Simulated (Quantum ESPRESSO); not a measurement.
# N K ELNES/XANES of HoN (Fm-3m) from DFT, part 2 of 3

What does one-electron theory with a core hole give for the N K edge of HoN (Fm-3m)?

Quantum ESPRESSO 7.5; X-ray absorption near-edge structure, plane-wave PAW PBEsol, one-electron final states by a Lanczos continued fraction.

So far. Step 2 (Ground state of the crystal): The mesh shows no gap, so the system is treated as a metal and the core electron is put at the Fermi level (neutral cell). Step 3 (Spectrum without a core hole, N atom 2): Main maxima below 24 eV (height): 6.4 eV (2.05), 11.1 eV (2.65), 12.4 eV (1.89), 16.7 eV (0.86), 20.8 eV (0.62) and 23.1 eV (1.05). A K edge sees empty p states on the absorber.

**6. The atom with a core hole**

Level of this step: all-electron atom with a core hole and its PAW potential, PBEsol, scalar-relativistic (Quantum ESPRESSO).

The frozen core must hold the hole, so the absorber gets a data set of its own.

File N.pbesol-n-kjpaw-1sch.ld1.in:

```
&input
   title='N', zed=7., rel=1, iswitch=3, dft='PBESOL',
   config='1s1 2s2 2p4'
/
&inputp
   file_pseudopw='N.pbesol-n-kjpaw-1sch.UPF', author='',
   lpaw=.true.,
   pseudotype=3,
   lloc=-1,
   rcloc=1.2,
   which_augfun='PSQ',
   rmatch_augfun_nc=.true.,
   nlcc=.true.,
   new_core_ps=.true.,
   rcore=0.7,
   tm=.true.,
   zval=6,
   lgipaw_reconstruction=.true., use_paw_as_gipaw=.true.
/
4
2S  1  0  2.00  0.00  1.00  1.30  0.0
2S  1  0  0.00  2.00  1.00  1.30  0.0
2P  2  1  4.00  0.00  0.90  1.35  0.0
2P  2  1  0.00  0.05  0.90  1.35  0.0
```

Command:

```console
$ ld1.x < N.pbesol-n-kjpaw-1sch.ld1.in > N.pbesol-n-kjpaw-1sch.ld1.out
```

The log of the run:

```text
     [... banner and references ...]
PAW data will be used for GIPAW calculation
     --------------------------- All-electron run ----------------------------

     N
     scalar relativistic calculation

     atomic number is  7.00
     dft =PBESOL   lsd =0 sic =0 latt =0  beta=0.20 tr2=1.0E-14
     Exchange-correlation= PBESOL
                           (   1   4  10   8   0   0   0)
     mesh =1085 r(mesh) =  99.89202 a.u. xmin = -7.00 dx = 0.01250
     1 Ry =  13.60569312 eV, c = 137.03599908

     n l     nl                  e(Ry)          e(Ha)          e(eV)
     1 0     1S 1( 1.00)       -32.0297       -16.0148      -435.7861
     2 0     2S 1( 2.00)        -1.5392        -0.7696       -20.9421
     2 1     2P 1( 4.00)        -0.6977        -0.3489        -9.4928

     final scf error:  2.6E-15 reached in  33 iterations

     Etot =     -78.971841 Ry,     -39.485920 Ha,   -1074.466628 eV

     Ekin =      78.641740 Ry,      39.320870 Ha,    1069.975378 eV
     Encl =    -191.623676 Ry,     -95.811838 Ha,   -2607.172935 eV
     Eh   =      44.072179 Ry,      22.036089 Ha,     599.632538 eV
     Exc  =     -10.062083 Ry,      -5.031041 Ha,    -136.901609 eV

     normalization and overlap integrals

     s(1S/1S) =  1.000000  <r> =   0.2207  <r2> =    0.0655  r(max) =   0.1447
     s(1S/2S) = -0.000185
     s(2S/2S) =  1.000000  <r> =   1.2197  <r2> =    1.8101  r(max) =   0.9315
     s(2P/2P) =  1.000000  <r> =   1.2536  <r2> =    2.0792  r(max) =   0.8221

     ------------------------ End of All-electron run ------------------------

     --------------------- Generating PAW atomic setup --------------------

      Generating local potential from pseudized AE potential:
      Matching radius rcloc =   1.2000

[...]
(   1   4  10   8   0   0   0)
     mesh =1085 r(mesh) =  99.89202 a.u. xmin = -7.00 dx = 0.01250
     1 Ry =  13.60569312 eV, c = 137.03599908

     n l     nl                  e(Ry)          e(Ha)          e(eV)
[...]
final scf error:  2.6E-15 reached in  33 iterations

     Etot =     -78.971841 Ry,     -39.485920 Ha,   -1074.466628 eV

     Ekin =      78.641740 Ry,      39.320870 Ha,    1069.975378 eV
     Encl =    -191.623676 Ry,     -95.811838 Ha,   -2607.172935 eV
     Eh   =      44.072179 Ry,      22.036089 Ha,     599.632538 eV
     Exc  =     -10.062083 Ry,      -5.031041 Ha,    -136.901609 eV

     normalization and overlap integrals

     s(1S/1S) =  1.000000  <r> =   0.2207  <r2> =    0.0655  r(max) =   0.1447
     s(1S/2S) = -0.000185
     s(2S/2S) =  1.000000  <r> =   1.2197  <r2> =    1.8101  r(max) =   0.9315
     s(2P/2P) =  1.000000  <r> =   1.2536  <r2> =    2.0792  r(max) =   0.8221

     ------------------------ End of All-electron run ------------------------

     ---------------------- Testing the pseudopotential ----------------------

     N
     scalar relativistic calculation

     atomic number is  7.00   valence charge is  6.00
     dft = SLA  PW   PSX  PSC   lsd =0 sic =0 latt =0  beta=0.20 tr2=1.0E-14
     mesh =1085 r(mesh) =  99.89202 xmin = -7.00 dx = 0.01250

     n l     nl             e AE (Ry)        e PS (Ry)    De AE-PS (Ry)
     1 0     2S   1( 2.00)       -1.53922       -1.53922        0.00001
     2 1     2P   1( 4.00)       -0.69771       -0.69771        0.00001

     eps = 6.9E-15  iter =  4

     Etot =     -78.971841 Ry,     -39.485920 Ha,   -1074.466628 eV
     Etotps =   -34.237160 Ry,     -17.118580 Ha,    -465.820289 eV

     Ekin =      31.556630 Ry,      15.778315 Ha,     429.349817 eV
     Encl =     -82.564610 Ry,     -41.282305 Ha,   -1123.348749 eV
     Ehrt =      26.832899 Ry,      13.416450 Ha,     365.080195 eV
     Ecxc =     -10.062078 Ry,      -5.031039 Ha,    -136.901552 eV
     (Ecc =      -0.154364 Ry,      -0.077182 Ha,      -2.100230 eV)

     ---------------------- End of pseudopotential test ----------------------
```

Elapsed: 0.75 s, on 1 MPI rank of Intel Xeon 6975P-C (Granite Rapids), shared host; peak memory 0.12 GiB.

Removing the core electron and adding it to the valence shell costs the free atom 401.5 eV.

**7. Supercell with XCH, N atom 2**

The holes are 6.0 Å apart. The excited electron is kept in the cell, where it fills the lowest empty states and screens the hole.

File scf.in:

```
&control
   calculation='scf', prefix='x', pseudo_dir='../pp', outdir='tmp', tprnfor=.true.
/
&system
   ibrav=0, nat=12, ntyp=3, nbnd=60
   ecutwfc=46, ecutrho=410
   occupations='smearing', smearing='mv', degauss=0.015
/
&electrons
   conv_thr=1.2e-07, electron_maxstep=120
   mixing_beta=0.5
/
ATOMIC_SPECIES
Ho 1.0 Ho.pbesol-spdn-kjpaw.UPF
N0 1.0 N.pbesol-n-kjpaw-1sch.UPF
N 1.0 N.pbesol-n-kjpaw.UPF
CELL_PARAMETERS angstrom
  2.43500000 4.87000000 2.43500000
  4.87000000 -2.43500000 -2.43500000
  -2.43500000 4.87000000 -2.43500000
ATOMIC_POSITIONS crystal
Ho   0.00000000 0.00000000 0.00000000
Ho   0.50000000 0.33333333 0.16666667
Ho   0.00000000 0.66666667 0.33333333
Ho   0.00000000 0.33333333 0.66666667
Ho   0.50000000 0.66666667 0.83333333
Ho   0.50000000 0.00000000 0.50000000
N0   0.75000000 0.00000000 0.75000000
N    0.25000000 0.33333333 0.91666667
N    0.75000000 0.66666667 0.08333333
N    0.75000000 0.33333333 0.41666667
N    0.25000000 0.66666667 0.58333333
N    0.25000000 0.00000000 0.25000000
K_POINTS automatic
5 5 5 0 0 0
```

Command:

```console
$ OMP_NUM_THREADS=1 mpirun --oversubscribe --bind-to none -np 4 pw.x -nk 4 -in scf.in > scf.out
```

The log of the run:

```text
     [... banner and references ...]
[banner, memory and clock lines left out]
using ibrav=0 with symmetry is DISCOURAGED, use correct ibrav instead

     G-vector sticks info

     bravais-lattice index     =            0
     lattice parameter (alat)  =      11.2713  a.u.
     unit-cell volume          =    1169.1621 (a.u.)^3
     number of atoms/cell      =           12
     number of atomic types    =            3
     number of electrons       =        97.00
     number of Kohn-Sham states=           60
     kinetic-energy cutoff     =      46.0000  Ry
     charge density cutoff     =     410.0000  Ry
     scf convergence threshold =      1.2E-07
     mixing beta               =       0.5000
     number of iterations used =            8  plain     mixing
     Exchange-correlation= SLA  PW   PSX  PSC
                           (   1   4  10   8   0   0   0)

     celldm(1)=  11.271286  celldm(2)=   0.000000  celldm(3)=   0.000000
     celldm(4)=   0.000000  celldm(5)=   0.000000  celldm(6)=   0.000000

     crystal axes: (cart. coord. in units of alat)
               a(1) = (   0.408248   0.816497   0.408248 )
               a(2) = (   0.816497  -0.408248  -0.408248 )
               a(3) = (  -0.408248   0.816497  -0.408248 )

     reciprocal axes: (cart. coord. in units 2 pi/alat)
               b(1) = (  0.612372  0.612372  0.612372 )
               b(2) = (  0.816497 -0.000000 -0.816497 )
               b(3) = ( -0.204124  0.612372 -1.020621 )

     PseudoPot. #1 for Ho:     Pseudo is Projector augmented-wave + core cor, Zval = 11.0

     ../pp/N.pbesol-n-kjpaw-1sch.UPF
     Pseudo is Projector augmented-wave + core cor, Zval =  6.0
[...]
End of self-consistent calculation

          k = 0.0000 0.0000 0.0000 (  6099 PWs)   bands (ev):

   -34.8801 -34.8040 -34.7869 -34.7866 -34.7836 -34.7834 -10.5586 -10.2484
   -10.2239 -10.1503 -10.1087 -10.0727 -10.0000  -9.9250  -9.8776  -9.6961
    -9.6567  -9.6304  -9.5952  -9.4975  -9.4915  -9.4150  -9.4117  -9.4100
    -2.8263  -0.4210   0.5658   0.5972   0.5982   1.1439   7.2154   7.7077
     7.7089   8.9864   9.3678   9.4274   9.7717   9.7825  10.3558  10.3626
    10.6240  10.6288  10.6585  10.6603  10.7489  12.0167  12.0324  12.0683
    15.5186  15.5232  15.5241  15.6527  15.6785  15.9761  16.4273  16.4815
    16.5883  16.8218  17.4848  18.0861

     [... bands of 38 further k-points ...]

     the Fermi energy is    13.5580 ev

!    total energy              =   -3743.23784036 Ry
     total all-electron energy =   -151974.040938 Ry
     estimated scf accuracy    <       0.00000001 Ry
     smearing contrib. (-TS)   =      -0.00032562 Ry
     internal energy E=F+TS    =   -3743.23751474 Ry

     The total energy is F=E-TS. E is the sum of the following terms:
     one-electron contribution =     -27.69973663 Ry
     hartree contribution      =      75.61010600 Ry
     xc contribution           =    -383.05966105 Ry
     ewald contribution        =    -522.42884838 Ry
     one-center paw contrib.   =   -2885.65937467 Ry

     convergence has been achieved in  13 iterations

     Forces acting on atoms (cartesian axes, Ry/au):

     atom    1 type  1   force =     0.00148307    0.02731954    0.00148307
     atom    2 type  1   force =    -0.00133821   -0.00129236   -0.02717942
     atom    3 type  1   force =     0.00133821    0.00129236    0.02717942
[...]
atom   11 type  3   force =    -0.00068022    0.00000000    0.00068022
     atom   12 type  3   force =     0.00000000    0.00000000    0.00000000

     Total force =     0.066882     Total SCF correction =     0.000094

     XML data file, charge density, pseudopotentials, collected wavefunctions
```

The job ended after 67 s (4 MPI ranks; peak memory 0.33 GiB).

Energy with the hole: -2067712.164 eV, cores included.

**8. Spectrum with XCH, N atom 2**

The Lanczos recursion gives the spectrum without computing empty bands; each polarisation needs a run of its own on the full k mesh. xe0 is set between filled and empty states, and states below it are cut, here at the Fermi level, which holds the excited electron. The file of filecore holds the core orbital, taken from the hole-free data set.

File xspectra.in:

```
&input_xspectra
   calculation='xanes_dipole', edge='K'
   prefix='x', outdir='tmp', xiabs=2, xe0=13.558
   xonly_plot=.false., x_save_file='xanes.sav'
   xniter=3000, xcheck_conv=20, xerror=0.005
   xcoordcrys=.false., xepsilon(1)=1, xepsilon(2)=0, xepsilon(3)=0
/
&plot
   xnepoint=413, xemin=-10, xemax=45, terminator=.true., cut_occ_states=.true.
   xgamma=0.4
/
&pseudos
   filecore='../N.wfc'
/
&cut_occ
   cut_desmooth=0.1, cut_stepl=0.05, cut_stepu=0.05, cut_ierror=1e-5
/
5 6 6 0 0 0
```

xspectra_1.in, as its differences from xspectra.in of step 8:

```diff
@@ -5,3 +5,3 @@
    xniter=3000, xcheck_conv=20, xerror=0.005
-   xcoordcrys=.false., xepsilon(1)=1, xepsilon(2)=0, xepsilon(3)=0
+   xcoordcrys=.false., xepsilon(1)=0, xepsilon(2)=1, xepsilon(3)=0
 /
```

Command:

```console
$ OMP_NUM_THREADS=1 mpirun --oversubscribe --bind-to none -np 4 xspectra.x -nk 4 -in xspectra.in > xspectra.out
```

The log of the run:

```text
     [... banner and references ...]
Reading input_file

     calculation: xanes_dipole

     xepsilon  [cartesian coordinates]:   1.000000   0.000000   0.000000

     xonly_plot: FALSE
        => complete calculation: Lanczos + spectrum plot

     filecore (core-wavefunction file): ../N.wfc

     main plot parameters:
        cut_occ_states: TRUE
        gamma_mode:  constant
        -> using xgamma [eV]:  0.40
        xemin [eV]: -10.00
        xemax [eV]:  45.00
        xnepoint:  413
        xe0 [eV]:  13.558000 (energy zero read in input file)

     WARNING: variable ef_r is obsolete

                      Reading SCF save directory: x.save

     tmp/x.save/

     Exchange-correlation= PBESOL
                           (   1   4  10   8   0   0   0)

     G-vector sticks info

                           Getting the Fermi energy

     From SCF save directory:
        ehomo [eV]:   13.8947 (highest occupied level)
        elumo [eV]:   13.9790 (lowest occupied level)
        ef    [eV]:   13.8947

     -> ef (in eV) will be written in x_save_file

                           Energy zero of the spectrum

     -> ef will NOT be used as energy zero of the spectrum
       (because xe0 read in input file)

     G-vector sticks info

     bravais-lattice index     =            0
     lattice parameter (alat)  =      11.2713  a.u.
     unit-cell volume          =    1169.1621 (a.u.)^3
     number of atoms/cell      =           12
     number of atomic types    =            3
     number of electrons       =        97.00
     number of Kohn-Sham states=           60
     kinetic-energy cutoff     =      46.0000  Ry
     charge density cutoff     =     410.0000  Ry
     Exchange-correlation= PBESOL
                           (   1   4  10   8   0   0   0)

     celldm(1)=  11.271286  celldm(2)=   0.000000  celldm(3)=   0.000000
     celldm(4)=   0.000000  celldm(5)=   0.000000  celldm(6)=   0.000000

     crystal axes: (cart. coord. in units of alat)
               a(1) = (   0.408248   0.816497   0.408248 )
               a(2) = (   0.816497  -0.408248  -0.408248 )
               a(3) = (  -0.408248   0.816497  -0.408248 )

     reciprocal axes: (cart. coord. in units 2 pi/alat)
               b(1) = (  0.612372  0.612372  0.612372 )
               b(2) = (  0.816497 -0.000000 -0.816497 )
               b(3) = ( -0.204124  0.612372 -1.020621 )

     PseudoPot. #1 for Ho:     Pseudo is Projector augmented-wave + core cor, Zval = 11.0

     ../pp/N.pbesol-n-kjpaw-1sch.UPF
     Pseudo is Projector augmented-wave + core cor, Zval =  6.0
     Shape of augmentation charge: PSQ
     Using radial grid of 1085 points,  4 beta functions with:
                l(1) =   0
                l(2) =   0
                l(3) =   1
                l(4) =   1
     Q(r) pseudized with 0 coefficients

     ../pp/N.pbesol-n-kjpaw.UPF
     Pseudo is Projector augmented-wave + core cor, Zval =  5.0
     Shape of augmentation charge: PSQ
     Using radial grid of 1085 points,  4 beta functions with:
                l(1) =   0
                l(2) =   0
                l(3) =   1
                l(4) =   1
     Q(r) pseudized with 0 coefficients

     atomic species   valence    mass     pseudopotential
     Ho               11.00     1.00000     Ho( 1.00)
     N0                6.00     1.00000     N ( 1.00)
     N                 5.00     1.00000     N ( 1.00)

      4 Sym. Ops., with inversion, found

   Cartesian axes

     site n.     atom                  positions (alat units)
         1        Ho     tau(   1) = (   0.0000000   0.0000000   0.0000000  )
         2        Ho     tau(   2) = (   0.4082483   0.4082483   0.0000000  )
         3        Ho     tau(   3) = (   0.4082483  -0.0000000  -0.4082483  )
         4        Ho     tau(   4) = (  -0.0000000   0.4082483  -0.4082483  )
         5        Ho     tau(   5) = (   0.4082483   0.8164966  -0.4082483  )
         6        Ho     tau(   6) = (   0.0000000   0.8164966   0.0000000  )
[...]
9        N      tau(   9) = (   0.8164966   0.4082483   0.0000000  )
        10        N      tau(  10) = (   0.4082483   0.8164966   0.0000000  )
        11        N      tau(  11) = (   0.4082483   0.4082483  -0.4082483  )
        12        N      tau(  12) = (   0.0000000   0.4082483   0.0000000  )

     number of k points=   180  Marzari-Vanderbilt smearing, width (Ry)=  0.0150

     Number of k-points >= 100: set verbosity='high' to print them.

     Dense  grid:   163973 G-vectors     FFT dimensions: (  80,  75,  80)

     Smooth grid:    49163 G-vectors     FFT dimensions: (  50,  50,  50)

     The potential is recalculated from file :
     tmp/x.save/charge-density

     Starting wfcs are  102 atomic wfcs
     Checking if some PAW data can be deallocated...

               Reading core wavefunction file for the absorbing atom

     ../N.wfc successfully read

                              Attributing the PAW radii
                     for the absorbing atom [units: Bohr radius]

        PAW proj 1: r_paw(l= 0)= 1.95  (1.5*r_cut)
        PAW proj 2: r_paw(l= 0)= 1.95  (1.5*r_cut)
        PAW proj 3: r_paw(l= 1)= 2.03  (1.5*r_cut)
        PAW proj 4: r_paw(l= 1)= 2.03  (1.5*r_cut)

        NB: The calculation will not necessary use all these r_paw values.
            - For a edge in the electric-dipole approximation,
              only the r_paw(l=1) values are used.
            - For a K edge in the electric-quadrupole approximation,
              only the r_paw(l=2) values are used.

            - For a L2 or L3 edge in the electric-quadrupole approximation,

              all projectors (s, p and d) are used.

                          Starting XANES calculation
                     in the electric dipole approximation

     Method of calculation based on the Lanczos recursion algorithm
        - STEP 1: Construction of a kpoint-dependent Lanczos basis,
          in which the Hamiltonian is tridiagonal (each 'iter'
          corresponds to the calculation of one more Lanczos vector)
        - STEP 2: Calculation of the cross-section as a continued fraction
          averaged over the k-points.

     ... Begin STEP 1 ...

        Radial transition matrix element(s) used in the calculation of the
        initial vector of the Lanczos basis (|tilde{phi}_abs> normalized)
        | For PAW proj. (l=1) #1: radial matrix element =   0.183497983
        | For PAW proj. (l=1) #2: radial matrix element =   0.221519759

NB: the    45 k-point are not all listed below because npool=  4
        |-------------------------------------------------------------
        ! k-point #     1:  ( 0.0000,  0.0000,  0.0000),  0.0111,   1
        |-------------------------------------------------------------
 okvan= T
        |   Norm of the initial Lanczos vector: 0.14699698E+00
        |   Estimated error at iter     20:   1.00716265
        |   Estimated error at iter     40:   0.47318550
        |   Estimated error at iter     60:   0.28485552
        |   Estimated error at iter     80:   0.22464972
        |   Estimated error at iter    100:   0.14853776
[...]
!   => CONVERGED at iter    380 with error=  0.00399471
        |-------------------------------------------------------------
        ! k-point #     2:  (-0.0340,  0.1021, -0.1701),  0.0111,   1
        |-------------------------------------------------------------
 okvan= T
        |   Norm of the initial Lanczos vector: 0.14700439E+00
[...]
!   => CONVERGED at iter    440 with error=  0.00339572
        |-------------------------------------------------------------
     [... 42 further k-points ...]
        ! k-point #    45:  ( 0.1905,  0.3266, -0.3538),  0.0111,   1
        |-------------------------------------------------------------
 okvan= T
        |   Norm of the initial Lanczos vector: 0.14700260E+00
[...]
|   Estimated error at iter    380:   0.00979661
        |   Estimated error at iter    400:   0.01721129
        |   Estimated error at iter    420:   0.00932667
        !   => CONVERGED at iter    440 with error=  0.00269195

     Results of STEP 1 successfully written in x_save_file
     x_save_file name:
     ->  xanes.sav
     x_save_file version:  2

     ... End STEP 1 ...

     ... Begin STEP 2 ...

     The spectrum is calculated using the following parameters:
        xe0 [eV]:   13.5580
        the occupied states are elimintate from the spectrum
        xemin [eV]: -10.00
        xemax [eV]:  45.00
        xnepoint:  413
        constant broadening parameter [eV]:    0.400
        Core level energy [eV]:  -409.9
         (from electron binding energy of neutral atoms in X-ray data booklet)

     Cross-section successfully written in xanes.dat

     ... End STEP 2 ...

                                END JOB XSpectra
```

Run time: 2.8 min. Hardware: 4 MPI ranks; peak memory 0.24 GiB.

The N K spectrum, N atom 2, excited-electron core hole (neutral cell) (energy from the energy zero of the input (xe0, at the border of filled and empty states); intensity scaled to a mean of 1 over the first 20 eV; the points at xe0, where the cut of filled states can leave a spike, are interpolated):

| E (eV) | intensity |
| --- | --- |
| -2.0 | 0.06 |
| -1.5 | 0.07 |
| -1.0 | 0.09 |
| -0.5 | 0.14 |
| 0.0 | 0.27 |
| 0.5 | 0.42 |
| 1.0 | 0.63 |
| 1.5 | 0.82 |
| 2.0 | 1.07 |
| 2.5 | 1.28 |
| 3.0 | 1.44 |
| 3.5 | 1.64 |
| 4.0 | 2.06 |
| 4.5 | 2.31 |
| 5.0 | 1.92 |
| 5.5 | 1.47 |
| 6.0 | 1.31 |
| 6.5 | 1.25 |
| 7.0 | 1.24 |
| 7.5 | 1.26 |
| 8.0 | 1.63 |
| 8.5 | 2.10 |
| 9.0 | 2.29 |
| 9.5 | 1.85 |
| 10.0 | 1.29 |
| 10.5 | 1.12 |
| 11.0 | 0.98 |
| 11.5 | 0.77 |
| 12.0 | 0.61 |
| 12.5 | 0.50 |
| 13.0 | 0.46 |
| 13.5 | 0.53 |
| 14.0 | 0.56 |
| 14.5 | 0.57 |
| 15.0 | 0.66 |
| 15.5 | 0.55 |
| 16.0 | 0.29 |
| 16.5 | 0.20 |
| 17.0 | 0.18 |
| 17.5 | 0.20 |
| 18.0 | 0.27 |
| 18.5 | 0.46 |
| 19.0 | 0.70 |
| 19.5 | 0.72 |
| 20.0 | 0.55 |
| 20.5 | 0.60 |
| 21.0 | 0.97 |
| 21.5 | 1.40 |
| 22.0 | 1.28 |
| 22.5 | 1.39 |
| 23.0 | 1.66 |
| 23.5 | 2.05 |
| 24.0 | 2.13 |
| 24.5 | 1.40 |
| 25.0 | 0.76 |
| 25.5 | 0.53 |
| 26.0 | 0.47 |
| 26.5 | 0.48 |
| 27.0 | 0.50 |
| 27.5 | 0.48 |
| 28.0 | 0.46 |
| 28.5 | 0.53 |
| 29.0 | 0.51 |
| 29.5 | 0.46 |
| 30.0 | 0.40 |
| 30.5 | 0.36 |
| 31.0 | 0.32 |
| 31.5 | 0.31 |
| 32.0 | 0.34 |

Main maxima below 24 eV (height): 4.6 eV (2.31), 9.0 eV (2.30), 15.1 eV (0.68), 19.2 eV (0.77), 21.5 eV (1.40) and 23.8 eV (2.22). 

The total-energy difference is 401.16 eV. One term is added: -7.82 eV, since the hole is spin-paired here and a spin-polarised one costs that much less in the free atom (computed apart). The photon energy is then 393.34 eV. The functional leaves an error in such absolute values: in the free atom PBEsol prices this hole 1.8 eV below PBE (computed apart), and PBE is itself good to a few eV.

(Continued in part 3 of 3.)

[Banner, clock and machine lines of the logs are left out without a mark of their own.]

[Logs are printed without paths, hosts, clocks, repeated set-up lines and the standing remarks that a program may print on its own settings, such as how far it seeks lower states.]

[Hosts, paths, dates, database ids (printed as entryN), source tags and the programs' standing remarks are cut or masked in the printed files.]

[Lists of maxima count a maximum above −3 eV only where it reaches 4 % of the highest in the window and stands out from its surroundings by 2 % of it (1.5 % where it reaches 55 %); shoulders and weaker maxima are passed over, and of the rest the first, up to two pre-edge ones and the few strongest are named.]
